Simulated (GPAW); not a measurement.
# Quasiparticle gap of RbCl (Fm-3m) in GPAW

Aim: the G0W0 gap of RbCl (Fm-3m) on PBE, step by step.

Program: GPAW 26.7.0. Level of theory: PBE and many-body steps on it, plane waves. Results are calculated unless marked as measured.

## 1. Set-up

The structure is cubic, space group Fm-3m (No. 225). The conventional cell has a = 6.579 Å, b = 6.579 Å, c = 6.579 Å, α = 90.00°, β = 90.00°, γ = 90.00°. Nearest to Rb lie 6 Cl at 3.29 Å. Nearest to Cl lie 6 Rb at 3.29 Å. Farther neighbours and most contacts between anions are not listed.

The cell and positions come from the Crystallography Open Database and are kept as given unless a step says otherwise.

## 2. Ground state

This step: GPAW 26.7.0; DFT, PBE, plane waves, PAW.

The ground-state density comes first.

Contents of run.py:

```python
import json
import numpy as np
from gpaw.mpi import world
from ase import Atoms
from gpaw import GPAW, PW, FermiDirac

atoms = Atoms(['Rb', 'Cl'],
    cell=[[0.0000000000, 3.2895000000, 3.2895000000],
      [3.2895000000, 0.0000000000, 3.2895000000],
      [3.2895000000, 3.2895000000, 0.0000000000]],
    scaled_positions=[[0.0000000000, 0.0000000000, 0.0000000000],
      [0.5000000000, 0.5000000000, 0.5000000000]],
    pbc=(True, True, True))
calc = GPAW(mode=PW(450),
    xc='PBE',
    kpts={'size': (6, 6, 6), 'gamma': True},
    occupations=FermiDirac(0.001),
    nbands=-7,
    convergence={'density': 1e-6, 'bands': -3},
    maxiter=100,
    txt='gs.txt')
atoms.calc = calc
res = {'energy': atoms.get_potential_energy()}
kpts = calc.get_ibz_k_points()
res['kpts'] = kpts
res['eigenvalues'] = [calc.get_eigenvalues(kpt=k) for k in range(len(kpts))]
res['n_electrons'] = calc.get_number_of_electrons()
calc.write('gs.gpw')

if world.rank == 0:
    with open('result.json', 'w') as f:
        json.dump(res, f, default=lambda x: x.tolist())
```

Started as:

```bash
$ mpirun -n 4 gpaw python run.py
```

Numbers of over 12 decimals in the logs are rounded to 6 here.

The log of the run:

```text
__  _  _
 | _ |_)|_||  |
 |__||  | ||/\| - 26.7.0

Input parameters:
  mode=PW(ecut=450.000000),
  convergence={'density': 1e-06, 'bands': -3},
  kpts=MonkhorstPack(size=(6, 6, 6), gamma=True),
  maxiter=100,
  nbands=-7,
  occupations=Occupations(name='fermi-dirac', width=0.001, fixmagmom=False),
  xc=XC(name='PBE')
  [... matrices ...]
Diagonalizing LCAO Hamiltonian
Converting LCAO to pw mode

                 Cl

       Rb

Atoms  # Å, Bohr magnetons
|   | symbol |        x |        y |        z |    initial magnetic moments |
| 0 |     Rb | 0.000000 | 0.000000 | 0.000000 | ( 0.0000,  0.0000,  0.0000) |
| 1 |     Cl | 3.289500 | 3.289500 | 3.289500 | ( 0.0000,  0.0000,  0.0000) |

Unit cell  # Å
| periodic |        x |        y |        z |  lengths |    angles |
|      yes | 0.000000 | 3.289500 | 3.289500 | 4.652056 | 60.000000 |
|      yes | 3.289500 | 0.000000 | 3.289500 | 4.652056 | 60.000000 |
|      yes | 3.289500 | 3.289500 | 0.000000 | 4.652056 | 60.000000 |

Number of symmetries: 48
Symmetry operations  # r_c * U_cc + t_c -> r_c
|    | kind |            matrix            |
|  0 |  σ   |  1, 0, 0,  1, 0,-1,  1,-1, 0 |
|  1 |  C2  |  1, 0, 0,  1,-1, 0,  1, 0,-1 |
|  2 |  E   |  1, 0, 0,  0, 1, 0,  0, 0, 1 |
|  3 |  σ   |  1, 0, 0,  0, 0, 1,  0, 1, 0 |
|  4 |  C4  |  1, 0,-1,  1, 0, 0,  1,-1, 0 |
|  5 |  S6  |  1, 0,-1,  1,-1, 0,  1, 0, 0 |
|  6 |  σ   |  1, 0,-1,  0, 1,-1,  0, 0,-1 |
|  7 |  C3  |  1, 0,-1,  0, 0,-1,  0, 1,-1 |
|  8 |  S6  |  1,-1, 0,  1, 0, 0,  1, 0,-1 |
|  9 |  C4  |  1,-1, 0,  1, 0,-1,  1, 0, 0 |
| 10 |  C3  |  1,-1, 0,  0,-1, 1,  0,-1, 0 |
| 11 |  σ   |  1,-1, 0,  0,-1, 0,  0,-1, 1 |
| 12 |  σ   |  0, 1, 0,  1, 0, 0,  0, 0, 1 |
| 13 |  C4  |  0, 1, 0,  0, 1,-1, -1, 1, 0 |
| 14 |  C3  |  0, 1, 0,  0, 0, 1,  1, 0, 0 |
| 15 |  S6  |  0, 1, 0, -1, 1, 0,  0, 1,-1 |
| 16 |  C2  |  0, 1,-1,  1, 0,-1,  0, 0,-1 |
| 17 |  σ   |  0, 1,-1,  0, 1, 0, -1, 1, 0 |
| 18 |  S4  |  0, 1,-1,  0, 0,-1,  1, 0,-1 |
| 19 |  C4  |  0, 1,-1, -1, 1, 0,  0, 1, 0 |
| 20 |  C3  |  0, 0, 1,  1, 0, 0,  0, 1, 0 |
| 21 |  σ   |  0, 0, 1,  0, 1, 0,  1, 0, 0 |
| 22 |  S6  |  0, 0, 1,  0,-1, 1, -1, 0, 1 |
| 23 |  C4  |  0, 0, 1, -1, 0, 1,  0,-1, 1 |
| 24 |  S4  |  0, 0,-1,  1, 0,-1,  0, 1,-1 |
| 25 |  C3  |  0, 0,-1,  0, 1,-1,  1, 0,-1 |
| 26 |  C2  |  0, 0,-1,  0,-1, 0, -1, 0, 0 |
| 27 |  S6  |  0, 0,-1, -1, 0, 0,  0,-1, 0 |
| 28 |  S4  |  0,-1, 1,  1,-1, 0,  0,-1, 0 |
| 29 |  C4  |  0,-1, 1,  0, 0, 1, -1, 0, 1 |
| 30 |  C2  |  0,-1, 1,  0,-1, 0,  1,-1, 0 |
| 31 |  σ   |  0,-1, 1, -1, 0, 1,  0, 0, 1 |
| 32 |  C3  |  0,-1, 0,  1,-1, 0,  0,-1, 1 |
| 33 |  S6  |  0,-1, 0,  0, 0,-1, -1, 0, 0 |
| 34 |  S4  |  0,-1, 0,  0,-1, 1,  1,-1, 0 |
| 35 |  C2  |  0,-1, 0, -1, 0, 0,  0, 0,-1 |
| 36 |  C2  | -1, 1, 0,  0, 1, 0,  0, 1,-1 |
| 37 |  S6  | -1, 1, 0,  0, 1,-1,  0, 1, 0 |
| 38 |  S4  | -1, 1, 0, -1, 0, 1, -1, 0, 0 |
| 39 |  C3  | -1, 1, 0, -1, 0, 0, -1, 0, 1 |
| 40 |  S6  | -1, 0, 1,  0, 0, 1,  0,-1, 1 |
| 41 |  C2  | -1, 0, 1,  0,-1, 1,  0, 0, 1 |
| 42 |  C3  | -1, 0, 1, -1, 1, 0, -1, 0, 0 |
| 43 |  S4  | -1, 0, 1, -1, 0, 0, -1, 1, 0 |
| 44 |  C2  | -1, 0, 0,  0, 0,-1,  0,-1, 0 |
| 45 |  i   | -1, 0, 0,  0,-1, 0,  0, 0,-1 |
| 46 |  σ   | -1, 0, 0, -1, 1, 0, -1, 0, 1 |
| 47 |  C2  | -1, 0, 0, -1, 0, 1, -1, 1, 0 |

BZ-sampling:
  Number of BZ points: 216
  Number of IBZ points: 16

  Monkhorst-Pack size: [6, 6, 6]
  Monkhorst-Pack shift: [0.083333, 0.083333, 0.083333]

K-points  # in reciprocal-cell coordinates
|     |                                coordinates |     weight |
|   0 | (  0.00000000,   0.00000000,   0.00000000) | 0.00462963 |
|   1 | (  0.16666667,   0.16666667,   0.00000000) | 0.02777778 |
|   2 | (  0.16666667,   0.16666667,   0.16666667) | 0.03703704 |
|   3 | (  0.33333333,   0.16666667,   0.16666667) | 0.05555556 |
|   4 | (  0.33333333,   0.33333333,  -0.33333333) | 0.05555556 |
|   5 | (  0.33333333,   0.33333333,   0.00000000) | 0.02777778 |
|   6 | (  0.33333333,   0.33333333,   0.16666667) | 0.11111111 |
|   7 | (  0.33333333,   0.33333333,   0.33333333) | 0.03703704 |
|   8 | (  0.50000000,   0.33333333,  -0.33333333) | 0.11111111 |
|   9 | (  0.50000000,   0.33333333,  -0.16666667) | 0.05555556 |
| ... |                                            |            |
|  15 | (  0.50000000,   0.50000000,   0.50000000) | 0.01851852 |

Plane wave coefficients: 1572
Cutoff: 450.000000 eV

Spin-components: 1 (collinear spins)
Bands:           15
Projectors:      10
Spin-degeneracy: 2
Datatype:        complex128

  Storage: CPU
  Wave functions: 5_648_640 bytes (1_412_160 per core)
  Projectors: 7_908_096 bytes (1_977_024 per core)
  [... matrices ...]
Parallelization:
  kpt:    4
  domain: 1
  band:   1

Density:
  Valence electrons: 16.0
  Components: 1
  Grid points: [24 24 24]
  Charge: 0.0  # |e|

Potential:
  Grid points: [24 24 24]

species:
  Rb:
    name:    Rubidium
    Z:       37.0
    valence: 9
    core:    28
    charge:  0.0  # [|e|]
    compensation charges:
      type: gauss
      rc: 0.38  # [Å]
      lmax: 2
    cutoffs:
      filter: 2.43  # [Å]
      core: 1.99  # [Å]
    projectors
    | kind |    occ | energy [eV] | rcut [Å] |
    |   4s |  2.000 |     -31.879 |    1.376 |
    |   5s |  1.000 |      -2.231 |    1.376 |
    |   4p |  6.000 |     -15.966 |    1.270 |
    |    p |        |      11.245 |    1.270 |
    |    d |        |       0.000 |    1.217 |

    Using partial waves for Rb as LCAO basis

  Cl:
    name:    Chlorine
    Z:       17.0
    valence: 7
    core:    10
    charge:  0.0  # [|e|]
    compensation charges:
      type: gauss
      rc: 0.25  # [Å]
      lmax: 2
    cutoffs:
      filter: 1.40  # [Å]
      core: 1.49  # [Å]
    projectors
    | kind |    occ | energy [eV] | rcut [Å] |
    |   3s |  2.000 |     -20.689 |    0.794 |
    |   3p |  5.000 |      -8.594 |    0.794 |
    |    s |        |       6.523 |    0.794 |
    |    p |        |      18.617 |    0.794 |
    |    d |        |       0.000 |    0.794 |

    Using partial waves for Cl as LCAO basis

Reference energy: -93658.301819  # eV

eigensolver:
  PPCG
  Converge bands: -3
  niter=2

density mixing:
  MSR1-Mixer
  Pratt-step length: 0.05
  Maximum mixing coefficient: 0.75
  Old densities: 10
  SVD Regularization: 0.005
  Good broyden scale: 1.0
  Trust region scale: 1.0
  Backstep threshold: 4.0
  History deletion threshold: 6.0
  Fourier metric: weight=20.0, sigma=0.015

occupation numbers:
  Fermi-Dirac:
    width: 0.0010  # eV

poisson solver:
  ecut: 3600.000000  # eV

xc functional:
  name: PBE with 2 nearest neighbor stencil

Initialization done in: 0.799 s

convergence criteria:
- Maximum integral of absolute [dens]ity change: 1e-06 electrons / valence electron
- Maximum [total energy] change in last 3 cyles: 0.0005 eV / valence electron
- Maximum integral of absolute [eigenst]ate change: 4e-08 eV^2 / valence electron
maximum number of iterations: 100

SCF iterations
|iter     |     time |      energy | eigst |  dens |
|iter:   1|  |   -6.816288 | +1.62 |       |
|iter:   2|  |   -6.766633 | +0.34 | -1.25 |
|iter:   3|  |   -6.586816 | -0.12 | -1.28 |
|iter:   4|  |   -6.594926 | -0.99 | -1.72 |
|iter:   5|  |   -6.598200 | -1.55 | -2.10 |
|iter:   6|  |   -6.598290c| -2.52 | -3.01 |
|iter:   7|  |   -6.598306c| -3.42 | -3.43 |
|iter:   8|  |   -6.598307c| -3.86 | -4.16 |
|iter:   9|  |   -6.598307c| -4.50 | -5.10 |
|iter:  10|  |   -6.598307c| -4.95 | -5.50 |
|iter:  11|  |   -6.598307c| -5.53 | -6.90c|
|iter:  12|  |   -6.598307c| -6.06 | -7.17c|
|iter:  13|  |   -6.598307c| -6.76 | -8.06c|
|iter:  14|  |   -6.598307c| -7.41c| -8.73c|

Converged in 14 steps
SCF loop duration: 2.503 s (0.179 s/step)
Energy contributions relative to reference atoms: (reference = -93658.301819)
  [... matrices ...]
Energy contributions:
  Kinetic:           8.927423
  Coulomb:          -8.360046
  Zero:             -0.049156
  External:          0.000000
  Xc:               -7.116528
  Entropy:          -0.000000
  Spinorbit:         0.000000
  ----------------------------
  Free energy:      -6.598307
  Extrapolated:     -6.598307

dipole moment: (-25.189106, -25.189106, -25.189106)  # |e|*Ang

Fermi level: 1.651
Eigenvalues  # (at kpt = [0.000, 0.000, 0.000])
| band index |      eig [eV] | occ [0-2] |
|          0 |       -24.132 |     2.000 |
|          1 |       -12.213 |     2.000 |
|          2 |        -8.193 |     2.000 |
|          3 |        -8.193 |     2.000 |
|          4 |        -8.193 |     2.000 |
|          5 |        -0.219 |     2.000 |
|          6 |        -0.219 |     2.000 |
|          7 |        -0.219 |     2.000 |
|          8 |         4.786 |     0.000 |
|          9 |         7.767 |     0.000 |
|         10 |         7.767 |     0.000 |
|         11 |         7.767 |     0.000 |
|         12 |         8.739 |     0.000 |
|         13 |         8.739 |     0.000 |
|         14 |        11.890 |     0.000 |

Gap: 5.005 eV
Transition (v -> c):
  (s=0, k=0, n=7, [0.00, 0.00, 0.00]) -> (s=0, k=0, n=8, [0.00, 0.00, 0.00])
No difference between direct/indirect transitions
# Writing to gs.gpw (mode='')
  [... matrices ...]
```

Run time: 4.7 s. Hardware: 4 MPI ranks of Arm Neoverse V2, shared host; peak memory 0.62 GiB.

This step gave:

```yaml
total_energy: -6.598 eV
gap: 5.005 eV
k_of_the_valence_top: 0, 0, 0
k_of_the_conduction_bottom: 0, 0, 0
least_direct_gap: 5.005 eV
```

The gap is direct, at Γ.

## 3. Bands along the symmetry lines

The cheap functional maps the bands first; the places of the edges decide which points the dearer methods must see.

Contents of run.py:

```python
import json
import numpy as np
from gpaw.mpi import world
from gpaw import GPAW

path = [[0.000000, 0.000000, 0.000000],
    [0.062500, 0.000000, 0.062500],
    [0.125000, 0.000000, 0.125000],
    [0.187500, 0.000000, 0.187500],
    [0.250000, 0.000000, 0.250000],
    [0.312500, 0.000000, 0.312500],
    [0.375000, 0.000000, 0.375000],
    [0.437500, 0.000000, 0.437500],
    [0.500000, 0.000000, 0.500000],
    [0.515625, 0.031250, 0.515625],
    [0.531250, 0.062500, 0.531250],
    [0.546875, 0.093750, 0.546875],
    [0.562500, 0.125000, 0.562500],
    [0.578125, 0.156250, 0.578125],
    [0.593750, 0.187500, 0.593750],
    [0.609375, 0.218750, 0.609375],
    [0.625000, 0.250000, 0.625000],
    [0.375000, 0.375000, 0.750000],
    [0.328125, 0.328125, 0.656250],
    [0.281250, 0.281250, 0.562500],
    [0.234375, 0.234375, 0.468750],
    [0.187500, 0.187500, 0.375000],
    [0.140625, 0.140625, 0.281250],
    [0.093750, 0.093750, 0.187500],
    [0.046875, 0.046875, 0.093750],
    [0.000000, 0.000000, 0.000000],
    [0.062500, 0.062500, 0.062500],
    [0.125000, 0.125000, 0.125000],
    [0.187500, 0.187500, 0.187500],
    [0.250000, 0.250000, 0.250000],
    [0.312500, 0.312500, 0.312500],
    [0.375000, 0.375000, 0.375000],
    [0.437500, 0.437500, 0.437500],
    [0.500000, 0.500000, 0.500000],
    [0.500000, 0.468750, 0.531250],
    [0.500000, 0.437500, 0.562500],
    [0.500000, 0.406250, 0.593750],
    [0.500000, 0.375000, 0.625000],
    [0.500000, 0.343750, 0.656250],
    [0.500000, 0.312500, 0.687500],
    [0.500000, 0.281250, 0.718750],
    [0.500000, 0.250000, 0.750000],
    [0.500000, 0.218750, 0.718750],
    [0.500000, 0.187500, 0.687500],
    [0.500000, 0.156250, 0.656250],
    [0.500000, 0.125000, 0.625000],
    [0.500000, 0.093750, 0.593750],
    [0.500000, 0.062500, 0.562500],
    [0.500000, 0.031250, 0.531250],
    [0.500000, 0.000000, 0.500000]]
calc = GPAW('gs.gpw').fixed_density(kpts=path,
    symmetry='off',
    nbands=18,
    convergence={'bands': 14},
    txt='bands.txt')
res = {}
kpts = calc.get_ibz_k_points()
res['kpts'] = kpts
res['eigenvalues'] = [calc.get_eigenvalues(kpt=k) for k in range(len(kpts))]
res['n_electrons'] = calc.get_number_of_electrons()

if world.rank == 0:
    with open('result.json', 'w') as f:
        json.dump(res, f, default=lambda x: x.tolist())
```

Started as:

```bash
$ mpirun -n 4 gpaw python run.py
```

The log of the run:

```text
Diagonalizing LCAO Hamiltonian
Converting LCAO to pw mode
convergence criteria:
- Maximum integral of absolute [eigenst]ate change: 4e-08 eV^2 / valence electron
maximum number of iterations: 100

SCF iterations
|iter     |     time |      energy | eigst |  dens |
|iter:   1|  |             | +2.04 |       |
|iter:   2|  |             | +1.05 |       |
|iter:   3|  |             | +0.09 |       |
[...]
|iter:   9|  |             | -5.95 |       |
|iter:  10|  |             | -6.91 |       |
|iter:  11|  |             | -7.55c|       |
SCF steps: 11
  __  _  _
 | _ |_)|_||  |
 |__||  | ||/\| - 26.7.0

Input parameters:
  mode=PW(ecut=450.000000),
  convergence={'bands': 14},
  gpts=array([24, 24, 24]),
  kpts=KPoints(kpts=array([[0.      , 0.      , 0.      ],
         [0.0625  , 0.      , 0.0625  ],
         [0.125   , 0.      , 0.125   ],
         [0.1875  , 0.      , 0.1875  ],
[...]
[0.515625, 0.03125 , 0.515625],
[...]
[0.546875, 0.09375 , 0.546875],
[...]
[0.578125, 0.15625 , 0.578125],
[...]
[0.609375, 0.21875 , 0.609375],
[...]
[0.328125, 0.328125, 0.65625 ],
[...]
[0.234375, 0.234375, 0.46875 ],
[...]
[0.140625, 0.140625, 0.28125 ],
[...]
[0.046875, 0.046875, 0.09375 ],
[...]
[0.5     , 0.0625  , 0.5625  ],
         [0.5     , 0.03125 , 0.53125 ],
         [0.5     , 0.      , 0.5     ]])),
  maxiter=100,
  nbands=18,
  occupations=Occupations(name='fermi-dirac', width=0.001, fixmagmom=False),
  parallel={},
  symmetry=Symmetry(point_group=False, time_reversal=False),
  xc=XC(name='PBE')
  [... matrices ...]
timing:  # [seconds]
  Total: 0.022  # ━━━━━━━━━━━━━━━━━━━━━━━━━━━━━━━━━━━━━━━━━━━━━━━━━━━━━━━━━━━
```

Elapsed: 7.3 s, on 4 MPI ranks; peak memory 0.67 GiB; 29 s of CPU time.

This step gave:

| Item | Value |
| --- | --- |
| gap | 5.005 eV |
| k of the valence top | 0, 0, 0 |
| k of the conduction bottom | 0, 0, 0 |
| least direct gap | 5.005 eV |

The gap is 5.005 eV, as in the run before at this level.

The electronic bands at the labelled points (eV, zero at the top of the highest filled band; v1 is the highest filled band, c1 the lowest empty one):

```
    point     v4     v3     v2     v1    c1    c2     c3     c4
        Γ  -7.97   0.00   0.00   0.00  5.01  7.99   7.99   7.99
  halfway  -7.99  -0.53  -0.07  -0.07  6.37  6.89   9.43   9.50
        X  -8.07  -0.32  -0.10  -0.10  6.21  8.07   9.72  10.05
  halfway  -8.06  -0.31  -0.19  -0.14  6.41  8.34   9.36  10.20
        U  -8.03  -0.40  -0.28  -0.22  6.95  8.72   9.06   9.75
jump to K  -8.03  -0.40  -0.28  -0.22  6.95  8.72   9.06   9.75
  halfway  -7.95  -0.59  -0.27  -0.11  6.66  7.61   8.82   9.51
        Γ  -7.97   0.00   0.00   0.00  5.01  7.99   7.99   7.99
  halfway  -7.96  -0.48  -0.18  -0.18  6.27  7.77   8.74   8.74
        L  -7.95  -0.86  -0.34  -0.34  7.75  7.98  10.16  10.16
  halfway  -7.97  -0.65  -0.29  -0.29  7.73  7.86   9.74   9.90
        W  -7.96  -0.44  -0.24  -0.24  7.67  7.67   9.34   9.37
  halfway  -8.02  -0.30  -0.28  -0.15  6.61  8.54   8.99  10.05
        X  -8.07  -0.32  -0.10  -0.10  6.21  8.07   9.72  10.05
```

## 4. Empty states on the mesh, 4×4×4 mesh, 306 bands

The sums over transitions need many empty states on a uniform mesh; this step solves for them.

Contents of run.py:

```python
import json
import numpy as np
from gpaw.mpi import world
from gpaw import GPAW

calc = GPAW('gs.gpw').fixed_density(kpts={'size': (4, 4, 4), 'gamma': True},
    parallel={'domain': 1, 'band': 1},
    txt='nscf.txt')
calc.diagonalize_full_hamiltonian(nbands=306)
calc.write('full.gpw', mode='all')
res = {}
kpts = calc.get_ibz_k_points()
res['kpts'] = kpts
res['eigenvalues'] = [calc.get_eigenvalues(kpt=k) for k in range(len(kpts))]
res['n_electrons'] = calc.get_number_of_electrons()

if world.rank == 0:
    with open('result.json', 'w') as f:
        json.dump(res, f, default=lambda x: x.tolist())
```

Started as:

```bash
$ mpirun -n 4 gpaw python run.py
```

The log of the run:

```text
Diagonalizing LCAO Hamiltonian
Converting LCAO to pw mode
convergence criteria:
- Maximum integral of absolute [eigenst]ate change: 4e-08 eV^2 / valence electron
maximum number of iterations: 100

SCF iterations
|iter     |     time |      energy | eigst |  dens |
|iter:   1|  |             | +1.68 |       |
|iter:   2|  |             | +0.43 |       |
|iter:   3|  |             | -0.24 |       |
[...]
|iter:  13|  |             | -6.77 |       |
|iter:  14|  |             | -7.33 |       |
|iter:  15|  |             | -7.67c|       |
SCF steps: 15
  __  _  _
 | _ |_)|_||  |
 |__||  | ||/\| - 26.7.0

Input parameters:
  mode=PW(ecut=450.000000),
  convergence={'density': 1e-06, 'bands': -3},
  gpts=array([24, 24, 24]),
  kpts=MonkhorstPack(size=(4, 4, 4), gamma=True),
  maxiter=100,
  nbands=15,
  occupations=Occupations(name='fermi-dirac', width=0.001, fixmagmom=False),
  parallel={'domain': 1, 'band': 1},
  xc=XC(name='PBE')
Matrix size: 1523x1523
# Writing to full.gpw (mode='all')
  [... matrices ...]

timing:  # [seconds]
  Total: 7.004  # ━━━━━━━━━━━━━━━━━━━━━━━━━━━━━━━━━━━━━━━━━━━━━━━━━━━━━━━━━━━
```

It took 10 s on 4 MPI ranks; peak memory 1.4 GiB; 41 s of CPU time.

Numbers from this step:

* gap: 5.005 eV
* k of the valence top: 0, 0, 0
* k of the conduction bottom: 0, 0, 0
* least direct gap: 5.005 eV
* k points computed: 8
* lowest point of the top converged band, above the valence top: 146.2316 eV

On this mesh the gap is 5.005 eV.

(Part 1 of 2 ends here.)

[Paths, hosts, dates, memory and timing lines, banners, echoed tables and standing remarks are left out of the program output.]

[Logs are printed without paths, hosts, clocks, repeated set-up lines and the standing remarks that a program may print on its own settings, such as how far it seeks lower states.]

[Runs of the session that timed out or met a known fault of the program may be left out.]

[Hosts, paths, dates, database ids (printed as entryN), source tags and the programs' standing remarks are cut or masked in the printed files.]
